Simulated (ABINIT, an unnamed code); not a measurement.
# Au (Gold): phonons and their coupling to the electrons, part 2 of 6

How strong is the electron-phonon coupling in Au (Gold)?

ABINIT 10.8.3; DFT PBE, scalar-relativistic, plane waves, PseudoDojo norm-conserving pseudopotentials.

So far. Step 3 (Relaxing the cell and atoms): The volume changes by +6.3 % in this run and stands +6.3 % from the first cell. Step 4 (Ground state): The cell stands at -1.6 GPa: the relaxation ran with a smoothed and higher cutoff, and the difference is a stress of the finite basis. The relaxed cell has a = 4.154 Å (conventional setting).

The database entry behind the starting cell differs from later determinations by our own check (0.1 to 0.3 % short, probably kX units), so it need not match the best structure at ambient conditions.

**5. Linear response at Γ**

At q = 0 one unit cell holds all displacements. The response is solved for single atoms along the cell's directions, and symmetry skips those that follow from others. The crystal is treated as a metal, which screens a static field, so no field response is asked.

File dfpt_gamma.abi:

```

# common to the responses
getwfk_filepath "gso_WFK"
kptopt 2
nqpt 1
qpt 0.0 0.0 0.0
asr 0
chneut 0

# displacements
rfphon 1
rfatpol 1 1
rfdir 1 1 1
tolvrs 1.0d-10
prtwf 0
prtpot 1

# basis, mesh and filling
ecut 32.0
ngkpt 16 16 16
nshiftk 1
shiftk 0.0 0.0 0.0
istwfk *1
occopt 7
tsmear 0.01
nband 16
nstep 100
diemac 1000000.0
prtebands 0
prtgsr 0

# cell and atoms
acell 5.550999284 5.550999284 5.550999284
rprim 
    0.0 0.7071067812 0.7071067812
    0.7071067812 0.0 0.7071067812
    0.7071067812 0.7071067812 0.0
ntypat 1
znucl 79
natom 1
typat 1
xred 
    0.0 0.0 0.0
pp_dirpath "./pseudo"
pseudos "Au.upf"
```

On the command line:

```
$ OMP_NUM_THREADS=1 mpirun -n 16 abinit dfpt_gamma.abi > dfpt_gamma.log
```

Numbers of over 12 decimals in the logs are rounded to 6 here.

dfpt_gamma.abo, the main output file:

```text
[banners, grids, parts of the stress and lines that vanish by symmetry left out]
- input  file    -> dfpt_gamma.abi
- output file    -> dfpt_gamma.abo
- root for input  files -> dfpt_gammai
- root for output files -> dfpt_gammao

 Symmetries : space group Fm -3 m (#225); Bravais cF (face-center cubic)
================================================================================
 Values of the parameters that define the memory need of the present run (RF).
     intxc =       0      iscf =       7    lmnmax =       7     lnmax =       7
     mgfft =      30  mpssoang =       4    mqgrid =    3001     natom =       1
  nloc_mem =       1    nspden =       1   nspinor =       1    nsppol =       1
      nsym =      48    n1xccc =    2501    ntypat =       1    occopt =       7
   xclevel =       2
-    mband =          16        mffmem =           1         mkmem =         129
-   mkqmem =         129        mk1mem =         129           mpw =        1059
      nfft =       27000          nkpt =        2052
- my_mband =          16
================================================================================
================================================================================

--------------------------------------------------------------------------------
------------- Echo of variables that govern the present computation ------------
--------------------------------------------------------------------------------
-
- outvars: echo of selected default values
-   iomode0 =  0 , fftalg0 =312 , wfoptalg0 =  0
-
- outvars: echo of global parameters not present in the input file
-  max_nthreads =    1
-
 -outvars: echo values of preprocessed input variables --------
            acell      5.5509992840E+00  5.5509992840E+00  5.5509992840E+00 Bohr
              amu      1.96966540E+02
              asr           0
           chneut           0
             ecut      3.20000000E+01 Hartree
-          fftalg         312
           istwfk        1    0    0    0    0    0    0    0    1    0
                         0    0    0    0    0    0    0    0    0    0
                         0    0    0    0    0    0    0    0    0    0
                         0    0    0    0    0    0    0    0    0    0
                         0    0    0    0    0    0    0    0    0    0
                       outvar_i_n : Printing only first  50 k-points.
              ixc     -101130
              kpt      0.00000000E+00  0.00000000E+00  0.00000000E+00
                       6.25000000E-02  0.00000000E+00  0.00000000E+00
                       1.25000000E-01  0.00000000E+00  0.00000000E+00
                       1.87500000E-01  0.00000000E+00  0.00000000E+00
                       [...]
                       outvar_i_n : Printing only first  50 k-points.
           kptopt           2
         kptrlatt       16    0    0      0   16    0      0    0   16
          kptrlen      8.88159885E+01
P           mkmem         129
P          mkqmem         129
P          mk1mem         129
            natom           1
            nband          16
           nbdbuf           2
            ngfft          30      30      30
             nkpt        2052
             nqpt           1
            nstep         100
             nsym          48
           ntypat           1
              occ      2.000000  2.000000  2.000000  2.000000  2.000000  2.000000
                       2.000000  2.000000  2.000000  1.000000  0.000000  0.000000
                       0.000000  0.000000  0.000000  0.000000
                       2.000000  2.000000  2.000000  2.000000  2.000000  2.000000
                       [...]
                       prtocc : prtvol=0, do not print more k-points.
           occopt           7
        optdriver           1
        prtebands           0
           prtgsr           0
           prtpot           1
            prtwf           0
           rfphon           1
            rprim      0.0000000000E+00  7.0710678120E-01  7.0710678120E-01
                       7.0710678120E-01  0.0000000000E+00  7.0710678120E-01
                       7.0710678120E-01  7.0710678120E-01  0.0000000000E+00
          spgroup         225
           symrel      1  0  0   0  1  0   0  0  1      -1  0  0   0 -1  0   0  0 -1
                       0 -1  1   0 -1  0   1 -1  0       0  1 -1   0  1  0  -1  1  0
                      -1  0  0  -1  0  1  -1  1  0       1  0  0   1  0 -1   1 -1  0
                       0  1 -1   1  0 -1   0  0 -1       0 -1  1  -1  0  1   0  0  1
                       [...]
           tolvrs      1.00000000E-10
            typat      1
              wtk        0.00024    0.00049    0.00049    0.00049    0.00049    0.00049
                         0.00049    0.00049    0.00024    0.00049    0.00049    0.00049
                         0.00049    0.00049    0.00049    0.00049    0.00049    0.00049
                         0.00049    0.00049    0.00049    0.00049    0.00049    0.00049
                       [...]
                       outvars : Printing only first  50 k-points.
            znucl       79.00000

================================================================================

 chkinp: Checking input parameters for consistency.

================================================================================
== DATASET  1 ==================================================================
-   mpi_nproc: 16, omp_nthreads: 1 (-1 if OMP is not activated)

--- !DatasetInfo
iteration_state: {dtset: 1, }
dimensions: {natom: 1, nkpt: 2052, mband: 16, nsppol: 1, nspinor: 1, nspden: 1, mpw: 1059, }
cutoff_energies: {ecut:  32.0, pawecutdg:  -1.0, }
electrons: {nelect:   1.90000000E+01, charge:   0.00000000E+00, occopt:   7.00000000E+00, tsmear:   1.00000000E-02, }
meta: {optdriver: 1, rfphon: 1, }
...

 mkfilename: getwfk from: gso_WFK

 Real(R)+Recip(G) space primitive vectors, cartesian coordinates (Bohr,Bohr^-1):
 R(1)=  0.0000000  3.9251492  3.9251492  G(1)= -0.1273837  0.1273837  0.1273837
 R(2)=  3.9251492  0.0000000  3.9251492  G(2)=  0.1273837 -0.1273837  0.1273837
 R(3)=  3.9251492  3.9251492  0.0000000  G(3)=  0.1273837  0.1273837 -0.1273837
 Unit cell volume ucvol=  1.2094795E+02 bohr^3
 Angles (23,13,12)=  6.00000000E+01  6.00000000E+01  6.00000000E+01 degrees
 setup1 : take into account q-point for computing boxcut.

 getcut: wavevector=  0.0000  0.0000  0.0000  ngfft=  30  30  30
         ecut(hartree)=     32.000   => boxcut(ratio)=   2.12467

--- Pseudopotential description ------------------------------------------------
- pspini: atom type   1  psp file is ./pseudo/Au.upf

   6.12448423E+02                                ecore*ucvol(ha*bohr**3)
--------------------------------------------------------------------------------

 ==>  initialize data related to q vector <==

 The list of irreducible perturbations for this q vector is:
    1)    idir= 1    ipert=   1

================================================================================

 The perturbation idir=   2  ipert=   1 is
 symmetric of a previously calculated perturbation.
 So, its SCF calculation is not needed.

 The perturbation idir=   3  ipert=   1 is
 symmetric of a previously calculated perturbation.
 So, its SCF calculation is not needed.

--------------------------------------------------------------------------------
 Perturbation wavevector (in red.coord.)   0.000000  0.000000  0.000000
 Perturbation : displacement of atom   1   along direction   1
 Found     4 symmetries that leave the perturbation invariant.
 symkpt : the number of k-points, thanks to the symmetries,
 is reduced to   621 .

--------------------------------------------------------------------------------

--------------------------------------------------------------------------------

 dfpt_looppert : total number of electrons, from k and k+q
  fully or partially occupied states are    1.900000E+01 and    1.900000E+01.
 Initialisation of the first-order wave-functions :
  ireadwf=   0

--- !BeginCycle
iteration_state: {dtset: 1, }
solver: {iscf: 7, nstep: 100, nline: 4, wfoptalg: 0, }
tolerances: {tolvrs: 1.00E-10, }
...

     iter   2DEtotal(Ha)        deltaE(Ha) residm    vres2
-ETOT  1  0.989119     -3.869E+03 8.872E+00 4.667E+02
 ETOT  2  2.13090817936745E-02 -9.678E-01 6.173E-02 4.592E+01
 ETOT  3  2.20909670929359E-04 -2.109E-02 3.457E-04 2.864E-01
 ETOT  4  9.28890229943136E-05 -1.280E-04 4.480E-06 1.301E-02
 ETOT  5  8.81553313547556E-05 -4.734E-06 1.481E-07 2.398E-04
 ETOT  6  8.80827677747220E-05 -7.256E-08 8.014E-09 3.818E-06
 ETOT  7  8.80819933399835E-05 -7.744E-10 2.086E-10 5.811E-08
 ETOT  8  8.80818996620292E-05 -9.368E-11 1.447E-11 2.251E-08
 ETOT  9  8.80818787436510E-05 -2.092E-11 4.412E-13 3.518E-12

 At SCF step    9       vres2   =  3.52E-12 < tolvrs=  1.00E-10 =>converged.
================================================================================

 ----iterations are completed or convergence reached----

 Mean square residual over all n,k,spin=   15.328E-16; max=  44.123E-14

 Thirteen components of 2nd-order total energy (hartree) are
 1,2,3: 0th-order hamiltonian combined with 1st-order wavefunctions
     kin0=   3.66797535E+03 eigvalue=   1.29608160E+02  local=  -2.05639949E+03
 4,5,6: 1st-order hamiltonian combined with 1st and 0th-order wfs
 loc psp =  -5.56078939E+03  Hartree=   1.41446755E+03     xc=  -2.29847516E+02
 note that "loc psp" includes a xc core correction that could be resolved
 7,8,9: eventually, occupation + non-local contributions
    edocc=   2.80134955E+02     enl0=   6.64395998E+02   enl1=  -2.17988063E+03
 1-9 gives the relaxation energy (to be shifted if some occ is /=2.0)
   erelax=  -3.87033501E+03
 10,11,12 Non-relaxation  contributions : frozen-wavefunctions and Ewald
 fr.local=   2.75225365E+03 fr.nonlo=   1.08994247E+03  Ewald=   0.00000000E+00
 13,14 Frozen wf xc core corrections (1) and (2)
 frxc 1  =  -3.83745748E+02  frxc 2 =   4.11884732E+02
 Resulting in :
 2DEtotal=    0.8808187920E-04 Ha. Also 2DEtotal=    0.239683003614E-02 eV
    (2DErelax=   -3.8703350121E+03 Ha. 2DEnonrelax=    3.8703351002E+03 Ha)
    (  non-var. 2DEtotal :    8.7810606033E-05 Ha)

================================================================================

 ---- first-order wavefunction calculations are completed ----

 ==> Compute Derivative Database <==

  2nd-order matrix (non-cartesian coordinates, masses not included,
   asr not included )
     j1       j2             matrix element
  dir pert dir pert     real part     imaginary part

   1    1   1    1         0.0000878107         0.0000000000
   1    1   2    1         0.0000439054         0.0000000000
   1    1   3    1         0.0000439054         0.0000000000
   1    1   2    3         0.0000000000         0.0000000000
   1    1   3    3         0.0000000000         0.0000000000

   2    1   1    1         0.0000439054         0.0000000000
   2    1   2    1         0.0000878107         0.0000000000
   2    1   3    1         0.0000439054         0.0000000000
   2    1   1    3         0.0000000000         0.0000000000
   2    1   3    3         0.0000000000         0.0000000000

   3    1   1    1         0.0000439054         0.0000000000
   3    1   2    1         0.0000439054         0.0000000000
   3    1   3    1         0.0000878107         0.0000000000
   3    1   1    3         0.0000000000         0.0000000000
   3    1   2    3         0.0000000000         0.0000000000

   1    3   2    1         0.0000000000         0.0000000000
   1    3   3    1         0.0000000000         0.0000000000

   2    3   1    1         0.0000000000         0.0000000000
   2    3   3    1         0.0000000000         0.0000000000

   3    3   1    1         0.0000000000         0.0000000000
   3    3   2    1         0.0000000000         0.0000000000

  Dynamical matrix, in cartesian coordinates,
   if specified in the inputs, asr has been imposed
     j1       j2             matrix element
  dir pert dir pert     real part    imaginary part

   1    1   1    1         0.0000028497         0.0000000000
   1    1   2    1         0.0000000000         0.0000000000
   1    1   3    1         0.0000000000         0.0000000000

   2    1   1    1         0.0000000000         0.0000000000
   2    1   2    1         0.0000028497         0.0000000000
   2    1   3    1         0.0000000000         0.0000000000

   3    1   1    1         0.0000000000         0.0000000000
   3    1   2    1         0.0000000000         0.0000000000
   3    1   3    1         0.0000028497         0.0000000000

  Phonon wavevector (reduced coordinates) :  0.00000  0.00000  0.00000
 Phonon energies in Hartree :
   2.817257E-06  2.817257E-06  2.817257E-06
 Phonon frequencies in cm-1    :
-  6.183163E-01  6.183164E-01  6.183165E-01

== END DATASET(S) ==============================================================
================================================================================

 -outvars: echo values of variables after computation
            acell      5.5509992840E+00  5.5509992840E+00  5.5509992840E+00 Bohr
           etotal      8.8081878744E-05
            fcart      0.0000000000E+00  0.0000000000E+00  0.0000000000E+00
           strten      0.0000000000E+00  0.0000000000E+00  0.0000000000E+00
================================================================================
```

With one atom there are acoustic modes alone, which should vanish; they come out at 0.62 cm⁻¹ in size, the error that the sum rule removes later.

**6. Phonons on a q mesh**

Linear response treats each wavevector of the 4×4×4 mesh in the unit cell; the first-order potentials are kept for the electron-phonon matrix elements.

File dfpt_q.abi:

```
ndtset 7

# wavevectors
qpt1 0.25 0.0 0.0
qpt2 0.5 0.0 0.0
qpt3 0.25 0.25 0.0
qpt4 0.5 0.25 0.0
qpt5 -0.25 0.25 0.0
qpt6 0.5 0.5 0.0
qpt7 -0.25 0.5 0.25

# displacements
getwfk_filepath "gso_WFK"
getwfq_filepath "gso_WFK"
kptopt 3
nqpt 1
rfphon 1
rfatpol 1 1
rfdir 1 1 1
tolvrs 1.0d-10
prtwf 0
prtpot 1

# basis, mesh and filling
ecut 32.0
ngkpt 16 16 16
nshiftk 1
shiftk 0.0 0.0 0.0
istwfk *1
occopt 7
tsmear 0.01
nband 16
nstep 100
diemac 1000000.0
prtebands 0
prtgsr 0

# cell and atoms
acell 5.550999284 5.550999284 5.550999284
rprim 
    0.0 0.7071067812 0.7071067812
    0.7071067812 0.0 0.7071067812
    0.7071067812 0.7071067812 0.0
ntypat 1
znucl 79
natom 1
typat 1
xred 
    0.0 0.0 0.0
pp_dirpath "./pseudo"
pseudos "Au.upf"
```

On the command line:

```
$ OMP_NUM_THREADS=1 mpirun -n 16 abinit dfpt_q.abi > dfpt_q.log
```

dfpt_q.abo, the main output file:

```text
[banners, grids, parts of the stress and lines that vanish by symmetry left out]
- input  file    -> dfpt_q.abi
- output file    -> dfpt_q.abo
- root for input  files -> dfpt_qi
[...]
DATASET    1 : space group Fm -3 m (#225); Bravais cF (face-center cubic)
[...]
nfft =       27000          nkpt =        4096
[...]
DATASET    2 : space group Fm -3 m (#225); Bravais cF (face-center cubic)
[...]
nfft =       27000          nkpt =        4096
[...]
DATASET    3 : space group Fm -3 m (#225); Bravais cF (face-center cubic)
[...]
nfft =       27000          nkpt =        4096
[...]
DATASET    4 : space group Fm -3 m (#225); Bravais cF (face-center cubic)
[...]
nfft =       27000          nkpt =        4096
[...]
DATASET    5 : space group Fm -3 m (#225); Bravais cF (face-center cubic)
[...]
nfft =       27000          nkpt =        4096
[...]
DATASET    6 : space group Fm -3 m (#225); Bravais cF (face-center cubic)
[...]
nfft =       27000          nkpt =        4096
[...]
DATASET    7 : space group Fm -3 m (#225); Bravais cF (face-center cubic)
[...]
nfft =       27000          nkpt =        4096
[...]
== DATASET  1 ==================================================================
[...]
cutoff_energies: {ecut:  32.0, pawecutdg:  -1.0, }
[...]
Perturbation : displacement of atom   1   along direction   1
[...]
-ETOT  1   2.751676     -4.612E+03 8.890E+00 1.005E+04
 ETOT  2   1.618095     -1.134E+00 2.369E-02 2.817E+03
 ETOT  3   1.491993     -1.261E-01 3.417E-04 3.321E+02
 ETOT  4   1.467875     -2.412E-02 1.424E-05 7.994E-01
 ETOT  5   1.467680     -1.950E-04 9.501E-07 1.113E-01
[...]
At SCF step   11       vres2   =  5.88E-11 < tolvrs=  1.00E-10 =>converged.
[...]
Perturbation : displacement of atom   1   along direction   2
[...]
-ETOT  1   1.241095     -3.896E+03 8.878E+00 4.651E+02
[...]
At SCF step   10       vres2   =  3.08E-12 < tolvrs=  1.00E-10 =>converged.
[...]
Phonon wavevector (reduced coordinates) :  0.25000  0.00000  0.00000
 Phonon energies in Hartree :
[...]
Phonon frequencies in cm-1    :
-  3.391171E+01  3.391171E+01  9.494150E+01
[...]
== DATASET  2 ==================================================================
[...]
cutoff_energies: {ecut:  32.0, pawecutdg:  -1.0, }
[...]
Perturbation : displacement of atom   1   along direction   1
[...]
-ETOT  1   4.029708     -4.584E+03 8.909E+00 5.755E+02
[...]
At SCF step   11       vres2   =  5.46E-12 < tolvrs=  1.00E-10 =>converged.
[...]
Perturbation : displacement of atom   1   along direction   2
[...]
-ETOT  1   1.625825     -3.921E+03 8.885E+00 4.396E+02
[...]
At SCF step    9       vres2   =  6.59E-11 < tolvrs=  1.00E-10 =>converged.
[...]
Phonon wavevector (reduced coordinates) :  0.50000  0.00000  0.00000
 Phonon energies in Hartree :
[...]
Phonon frequencies in cm-1    :
-  5.385210E+01  5.385210E+01  1.382362E+02
[...]
== DATASET  3 ==================================================================
[...]
cutoff_energies: {ecut:  32.0, pawecutdg:  -1.0, }
[...]
Perturbation : displacement of atom   1   along direction   1
[...]
-ETOT  1   2.730608     -4.400E+03 8.887E+00 8.197E+03
[...]
Phonon wavevector (reduced coordinates) :  0.25000  0.25000  0.00000
 Phonon energies in Hartree :
[...]
Phonon frequencies in cm-1    :
-  4.923991E+01  4.923991E+01  9.954326E+01
[...]
== DATASET  4 ==================================================================
[...]
cutoff_energies: {ecut:  32.0, pawecutdg:  -1.0, }
[...]
Perturbation : displacement of atom   1   along direction   1
[...]
-ETOT  1   3.782266     -4.481E+03 8.904E+00 7.641E+02
[...]
Perturbation : displacement of atom   1   along direction   2
[...]
-ETOT  1   2.415582     -4.141E+03 8.892E+00 6.547E+02
[...]
Perturbation : displacement of atom   1   along direction   3
[...]
-ETOT  1   1.861811     -3.987E+03 8.892E+00 4.499E+02
[...]
Phonon wavevector (reduced coordinates) :  0.50000  0.25000  0.00000
 Phonon energies in Hartree :
[...]
Phonon frequencies in cm-1    :
-  6.356480E+01  7.715770E+01  1.242508E+02
[...]
== DATASET  5 ==================================================================
[...]
cutoff_energies: {ecut:  32.0, pawecutdg:  -1.0, }
[...]
Perturbation : displacement of atom   1   along direction   1
[...]
-ETOT  1   2.527246     -4.222E+03 8.895E+00 9.269E+02
[...]
Perturbation : displacement of atom   1   along direction   3
[...]
-ETOT  1   1.526840     -3.923E+03 8.884E+00 4.477E+02
[...]
Phonon wavevector (reduced coordinates) : -0.25000  0.25000  0.00000
 Phonon energies in Hartree :
[...]
Phonon frequencies in cm-1    :
-  4.976930E+01  7.672497E+01  1.162222E+02
[...]
== DATASET  6 ==================================================================
[...]
cutoff_energies: {ecut:  32.0, pawecutdg:  -1.0, }
[...]
Perturbation : displacement of atom   1   along direction   1
[...]
-ETOT  1   3.611052     -4.352E+03 8.901E+00 3.883E+02
[...]
Phonon wavevector (reduced coordinates) :  0.50000  0.50000  0.00000
 Phonon energies in Hartree :
[...]
Phonon frequencies in cm-1    :
-  7.697561E+01  7.697561E+01  1.342738E+02
[...]
== DATASET  7 ==================================================================
[...]
cutoff_energies: {ecut:  32.0, pawecutdg:  -1.0, }
[...]
Perturbation : displacement of atom   1   along direction   1
[...]
-ETOT  1   2.759330     -4.217E+03 8.901E+00 4.012E+02
[...]
At SCF step   10       vres2   =  4.24E-11 < tolvrs=  1.00E-10 =>converged.
[...]
Perturbation : displacement of atom   1   along direction   2
[...]
-ETOT  1   3.371413     -4.325E+03 8.900E+00 3.447E+02
[...]
ETOT  9   2.537421     -5.457E-11 1.213E-13 7.931E-10
 ETOT 10   2.537421     -5.002E-11 2.395E-15 6.726E-12
 At SCF step   10       vres2   =  6.73E-12 < tolvrs=  1.00E-10 =>converged.
[...]
Phonon wavevector (reduced coordinates) : -0.25000  0.50000  0.25000
 Phonon energies in Hartree :
[...]
Phonon frequencies in cm-1    :
-  7.401240E+01  1.051111E+02  1.051111E+02
[...]
fcart7     0.0000000000E+00  0.0000000000E+00  0.0000000000E+00
       
================================================================================
```

Numbers from this step:

| Item | Value |
| --- | --- |
| lowest mode on the q mesh (acoustic ones at the zone centre apart) | 33.91 cm⁻¹ |

Frequencies (cm⁻¹) before the sum rule at the irreducible wavevectors but Γ, which is solved apart; negative means imaginary. Frequencies by wavevector:

```tsv
q (fractions)	star	mode 1	mode 2	mode 3
0.25 0 0	8	33.91	33.91	94.94
0.5 0 0	4	53.85	53.85	138.2
0.25 0.25 0	6	49.24	49.24	99.54
0.5 0.25 0	24	63.56	77.16	124.2
-0.25 0.25 0	12	49.77	76.72	116.2
0.5 0.5 0	3	76.98	76.98	134.3
-0.25 0.5 0.25	6	74.01	105.1	105.1
```

(Continued in part 3 of 6.)

[Host names and launcher messages were left out of these logs when they were recorded.]

[Logs are printed without paths, hosts, clocks, repeated set-up lines and the standing remarks that a program may print on its own settings, such as how far it seeks lower states.]

[Hosts, paths, dates, database ids (printed as entryN), source tags and the programs' standing remarks are cut or masked in the printed files.]
